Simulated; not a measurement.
# GdMn2Si2: parallel and opposed starts

Aim: find out whether GdMn2Si2 carries moments, and which collinear order costs least.

Program: an electronic-structure code. Level of theory: PBE with U = 6 eV on Gd f; plane-wave spin-polarised DFT, collinear, PAW, self-consistent single point; PAW set soft_1. Results are calculated unless marked as measured.

Report form: the programs' logs are mostly left out.

In doubt: couplings from runs with rigid moments are approximate, which bears on exchange couplings and what follows from them.

### Step 1. The starting structure

It takes space group I4/mmm (No. 139, tetragonal). The conventional cell has a = 3.924 Å, b = 3.924 Å, c = 10.081 Å, α = 90.00°, β = 90.00°, γ = 90.00°. Nearest to Gd lie 8 Si at 3.05 Å and 8 Mn at 3.19 Å. Nearest to Mn lie 4 Si at 2.32 Å and 4 Mn at 2.77 Å and 4 Gd at 3.19 Å. Nearest to Si lie 4 Mn at 2.32 Å and 1 Si at 2.55 Å and 4 Gd at 3.05 Å. Farther neighbours are not listed.

### Step 2. Order 1, typed as ferro +++

The first start has every moment pointing the same way.

input.yaml reads:

```yaml
crystal:
  lattice:
    - [-1.961948, 1.961948, 5.040335]
    - [1.961948, -1.961948, 5.040335]
    - [1.961948, 1.961948, -5.040335]
  atoms:
    - { symbol: Gd, position: [0.0, 0.0, 0.0], spin: 7.0 }
    - { symbol: Mn, position: [0.75, 0.25, 0.5], spin: 3.5 }
    - { symbol: Mn, position: [0.25, 0.75, 0.5], spin: 3.5 }
    - { symbol: Si, position: [0.626712, 0.626712, 0.0] }
    - { symbol: Si, position: [0.373288, 0.373288, 0.0] }
magnetization:
  spin_polarized: true
kpoints:
  mp_grid: { grid: [12, 12, 12] }
hamiltonian:
  xc: pbe
  hubbard:
    sites: [{ species: Gd, l: f, u_eff: 6.0 }]
    projectors: ortho-atomic
  pseudopotentials: { kind: paw, paw: { folder: soft_1 } }
scf:
  occupations: { method: fermi_dirac, width: 0.05 }
  lower_state_search: "off"
checkpoint:
  write: ground.run
  compress: false
  write_wavefunctions: false
  write_every: 100000
```

Started as:

```
dft run input.yaml --threads 4 --pin off --max-ram 8192MiB --backend cpu --events-out ev --progress --plain --runs-dir out
```

The job ended after 22 s (4 threads of Intel Xeon Platinum 8488C (Sapphire Rapids), shared host; peak memory 1.1 GiB).

Site moment by atom:

```
atom  site moment (μB)
 Gd1              7.04
 Mn2              1.62
 Mn3              1.62
 Si4             -0.07
 Si5             -0.07
```

The run ends ferromagnetic, with moments up to 7.04 μB.

### Step 3. Order 2, typed as antiferro q=(0,1/2,0) +−−++−

Wavevectors q are in fractions of the reciprocal vectors of the first cell as typed.

Now an order with opposed moments, at the same cutoff and smearing.

This order needs a doubled cell of 10 atoms.

input.yaml, the sections that differ from step 2:

```yaml
crystal:
  lattice:
    - [-1.961948, 1.961948, 5.040335]
    - [3.923896, -3.923896, 10.08067]
    - [1.961948, 1.961948, -5.040335]
  atoms:
    - { symbol: Gd, position: [0.0, 0.0, 0.0], spin: 7.0 }
    - { symbol: Gd, position: [0.0, 0.5, 0.0], spin: -7.0 }
    - { symbol: Mn, position: [0.75, 0.125, 0.5], spin: -3.5 }
    - { symbol: Mn, position: [0.75, 0.625, 0.5], spin: 3.5 }
    - { symbol: Mn, position: [0.25, 0.375, 0.5], spin: 3.5 }
    - { symbol: Mn, position: [0.25, 0.875, 0.5], spin: -3.5 }
    - { symbol: Si, position: [0.626712, 0.313356, 0.0] }
    - { symbol: Si, position: [0.626712, 0.813356, 0.0] }
    - { symbol: Si, position: [0.373288, 0.186644, 0.0] }
    - { symbol: Si, position: [0.373288, 0.686644, 0.0] }
kpoints:
  mp_grid: { grid: [12, 6, 12] }
# magnetization, hamiltonian, scf, checkpoint: as in step 2
```

It took 80 s on 4 threads; peak memory 4.3 GiB.

Site moment by atom:

```
atom  site moment (μB)
 Gd1              7.08
 Gd2             -7.08
 Mn3             -1.76
 Mn4              1.76
 Mn5              1.76
 Mn6             -1.76
 Si7             -0.02
 Si8              0.02
 Si9              0.02
Si10             -0.02
```

The run ends antiferromagnetic, with moments up to 7.08 μB, 26.8 meV an atom above the first run in free energy.

### Step 4. Order 3, typed as antiferro q=(1/2,1/2,1/2) +−+−+−

The density is converged from the given moments; the state reached depends on that start.

This order needs a doubled cell of 10 atoms.

This run holds the same structure in another cell (a 5.754 → 11.507 Å, b 11.507 → 10.081 Å, c 5.754 → 3.924 Å, α 140.1 → 90.0°, β 140.1 → 70.1°, γ 57.7 → 28.8°).

input.yaml, the sections that differ from step 3:

```yaml
crystal:
  lattice:
    - [-3.923896, 3.923896, 10.08067]
    - [0.0, 0.0, 10.08067]
    - [0.0, 3.923896, 0.0]
  atoms:
    - { symbol: Gd, position: [0.0, 0.0, 0.0], spin: 7.0 }
    - { symbol: Gd, position: [0.5, 0.0, 0.0], spin: -7.0 }
    - { symbol: Mn, position: [0.0, 0.25, 0.5], spin: 3.5 }
    - { symbol: Mn, position: [0.5, 0.25, 0.5], spin: -3.5 }
    - { symbol: Mn, position: [0.5, 0.75, 0.5], spin: 3.5 }
    - { symbol: Mn, position: [0.0, 0.75, 0.5], spin: -3.5 }
    - { symbol: Si, position: [0.0, 0.626712, 0.0] }
    - { symbol: Si, position: [0.5, 0.626712, 0.0] }
    - { symbol: Si, position: [0.0, 0.373288, 0.0] }
    - { symbol: Si, position: [0.5, 0.373288, 0.0] }
kpoints:
  mp_grid: { grid: [6, 12, 12] }
# magnetization, hamiltonian, scf, checkpoint: as in step 3
```

It took 48 s on 4 threads; peak memory 2.1 GiB; 3.1 min of CPU time.

Site moment by atom:

```
atom  site moment (μB)
 Gd1              7.08
 Gd2             -7.08
 Mn3              1.73
 Mn4             -1.73
 Mn5              1.73
 Mn6             -1.73
 Si7              0.06
 Si8             -0.06
 Si9             -0.04
Si10              0.04
```

The run ends antiferromagnetic, with moments up to 7.08 μB, 8.44 meV an atom below the first run in free energy.

### Step 5. Order 4, typed as antiferro q=(0,1/2,0) +−+−−+

A self-consistent run from these starting moments shows which magnetic state they lead to.

The cell is doubled to 10 atoms to hold this order.

input.yaml, the sections that differ from step 4:

```yaml
crystal:
  lattice:
    - [-1.961948, 1.961948, 5.040335]
    - [3.923896, -3.923896, 10.08067]
    - [1.961948, 1.961948, -5.040335]
  atoms:
    - { symbol: Gd, position: [0.0, 0.0, 0.0], spin: 7.0 }
    - { symbol: Gd, position: [0.0, 0.5, 0.0], spin: -7.0 }
    - { symbol: Mn, position: [0.75, 0.125, 0.5], spin: 3.5 }
    - { symbol: Mn, position: [0.75, 0.625, 0.5], spin: -3.5 }
    - { symbol: Mn, position: [0.25, 0.375, 0.5], spin: -3.5 }
    - { symbol: Mn, position: [0.25, 0.875, 0.5], spin: 3.5 }
    - { symbol: Si, position: [0.626712, 0.313356, 0.0] }
    - { symbol: Si, position: [0.626712, 0.813356, 0.0] }
    - { symbol: Si, position: [0.373288, 0.186644, 0.0] }
    - { symbol: Si, position: [0.373288, 0.686644, 0.0] }
kpoints:
  mp_grid: { grid: [12, 6, 12] }
# magnetization, hamiltonian, scf, checkpoint: as in step 4
```

The job ended after 70 s (4 threads; peak memory 4.3 GiB).

The run ends antiferromagnetic, with moments up to 7.07 μB, 28.0 meV an atom above the first run in free energy.

### Step 6. Start 5: antiferro q=(0,1/2,0) +−+−+−

This order needs a doubled cell of 10 atoms.

Edit input.yaml of step 5 so:

```diff
@@ -10,4 +10,4 @@
     - { symbol: Mn, position: [0.75, 0.625, 0.5], spin: -3.5 }
-    - { symbol: Mn, position: [0.25, 0.375, 0.5], spin: -3.5 }
-    - { symbol: Mn, position: [0.25, 0.875, 0.5], spin: 3.5 }
+    - { symbol: Mn, position: [0.25, 0.375, 0.5], spin: 3.5 }
+    - { symbol: Mn, position: [0.25, 0.875, 0.5], spin: -3.5 }
     - { symbol: Si, position: [0.626712, 0.313356, 0.0] }
```

Elapsed: 1.9 min, on 4 threads; peak memory 4.2 GiB; 7.6 min of CPU time.

The run ends antiferromagnetic, with moments up to 7.07 μB, 28.2 meV an atom above the first run in free energy.

### Step 7. Order 6, typed as antiferro q=(0,0,1/2) +−+−−+

This order needs a doubled cell of 10 atoms.

This run holds the same structure in another cell (b 11.507 → 5.754 Å, c 5.754 → 11.507 Å).

input.yaml, the sections that differ from step 6:

```yaml
crystal:
  lattice:
    - [-1.961948, 1.961948, 5.040335]
    - [1.961948, -1.961948, 5.040335]
    - [3.923896, 3.923896, -10.08067]
  atoms:
    - { symbol: Gd, position: [0.0, 0.0, 0.0], spin: 7.0 }
    - { symbol: Gd, position: [0.0, 0.0, 0.5], spin: -7.0 }
    - { symbol: Mn, position: [0.75, 0.25, 0.25], spin: 3.5 }
    - { symbol: Mn, position: [0.75, 0.25, 0.75], spin: -3.5 }
    - { symbol: Mn, position: [0.25, 0.75, 0.25], spin: -3.5 }
    - { symbol: Mn, position: [0.25, 0.75, 0.75], spin: 3.5 }
    - { symbol: Si, position: [0.626712, 0.626712, 0.0] }
    - { symbol: Si, position: [0.626712, 0.626712, 0.5] }
    - { symbol: Si, position: [0.373288, 0.373288, 0.0] }
    - { symbol: Si, position: [0.373288, 0.373288, 0.5] }
kpoints:
  mp_grid: { grid: [12, 12, 6] }
# magnetization, hamiltonian, scf, checkpoint: as in step 6
```

Wall time 77 s (4 threads); peak memory 4.6 GiB.

The run ends antiferromagnetic, with moments up to 7.08 μB, 54.5 meV an atom above the first run in free energy.

### Step 8. Ranking

Lowest of the starts tried; no proof of the ground state. Ranking, by row:

```
                     typed order        final state  order kept  energy over the lowest (meV an atom)  energy (meV a magnetic atom)  largest moment (μB)  net moment (μB a cell)  atoms
antiferro q=(1/2,1/2,1/2) +-+-+-  antiferromagnetic         yes                                     0                             0                7.077                       0     10
                       ferro +++      ferromagnetic         yes                                 8.442                         14.07                7.038                   10.44      5
    antiferro q=(0,1/2,0) +--++-  antiferromagnetic         yes                                 35.25                         58.75                7.076                       0     10
    antiferro q=(0,1/2,0) +-+--+  antiferromagnetic         yes                                 36.39                         60.65                7.074                       0     10
    antiferro q=(0,1/2,0) +-+-+-  antiferromagnetic         yes                                 36.64                         61.06                7.074                       0     10
    antiferro q=(0,0,1/2) +-+--+  antiferromagnetic         yes                                 62.94                         104.9                7.077                       0     10
```

### Step 9. Do the couplings give these energies?

Couplings from a run on the lowest state (rigid moments), the nearest shells, then any above a tenth of the largest J:

```
 pair  distance (Å)  mean J (meV)  range within the shell (meV)
Mn–Mn          2.77          12.9                             0
Gd–Mn          3.19         -1.11                           1.3
Gd–Gd          3.92        0.0969                             0
Mn–Mn          3.92          7.33                         0.011
Mn–Mn          5.04        -0.639                             0
Gd–Mn          5.06        -0.144                          0.16
Gd–Gd          5.55        4.7e-4                             0
Mn–Mn          5.55         0.206                             0
Mn–Mn          5.75          1.86                             0
```

With E = −Σ J e·e over ordered pairs, summed pair by pair out to 6.40 Å, the orders cost (meV a magnetic atom):

```
                     typed order  self-consistent  from the couplings
antiferro q=(1/2,1/2,1/2) +-+-+-              0.0                 0.0
                       ferro +++             14.1                 9.2
    antiferro q=(0,1/2,0) +--++-             58.8                53.7
    antiferro q=(0,1/2,0) +-+--+             60.7                57.5
    antiferro q=(0,1/2,0) +-+-+-             61.1                66.0
    antiferro q=(0,0,1/2) +-+--+            104.9                88.1
```

### Step 10. Outcome

| Property | Result |
| --- | --- |
| lowest state found | antiferromagnetic (typed antiferro q=(1/2,1/2,1/2) +−+−+−) |
| largest site moment in that state | 7.08 μB |
| net moment a cell in that state | 0 μB |
| next state | ferromagnetic, 14.1 meV a magnetic atom higher |

**Reading.** Of the runs that finished, the antiferromagnetic state from the start «antiferro q=(1/2,1/2,1/2) +−+−+−» lies lowest, with moments up to 7.08 μB, 14 meV a magnetic atom below the next, a ferromagnetic state. A coupling run on the lowest state with moments reads a negative rotation (-22 meV a cell at q = (0.00, 0.00, 0.00) of its cell, a point of a coarse mesh), so another order, collinear or not, may lie lower; for orders in the ranking the self-consistent energies outweigh this reading. The couplings rank the orders as the self-consistent runs do; the largest miss is 16.8 meV, on an order at 105 meV.

Caveats: Only free energies at a smearing of 0.05 eV are compared; with states at the Fermi level the differences shift at zero width. Only 6 distinct collinear end states were compared; further patterns, canted and longer-period orders are not in the ranking. The cell is a computed entry of a database, at its computed volume; whether it is the phase that this substance takes at low temperature was not checked, so the results belong to this structure alone. The program's own search for lower states was off in the run that this rests on. The 4f shell is half filled, so it carries no orbital moment to first order.

[Logs and program files are shortened in this print: banners, set-up blocks, solver, clock and traceback lines can be left out without a mark of their own.]

[Logs are printed without paths, hosts, clocks, repeated set-up lines and the standing remarks that a program may print on its own settings, such as how far it seeks lower states.]

[Hosts, paths, dates, database ids (printed as entryN), source tags and the programs' standing remarks are cut or masked in the printed files.]

[Where a cell is said to come from a database of computed structures, the database is the Materials Project.]
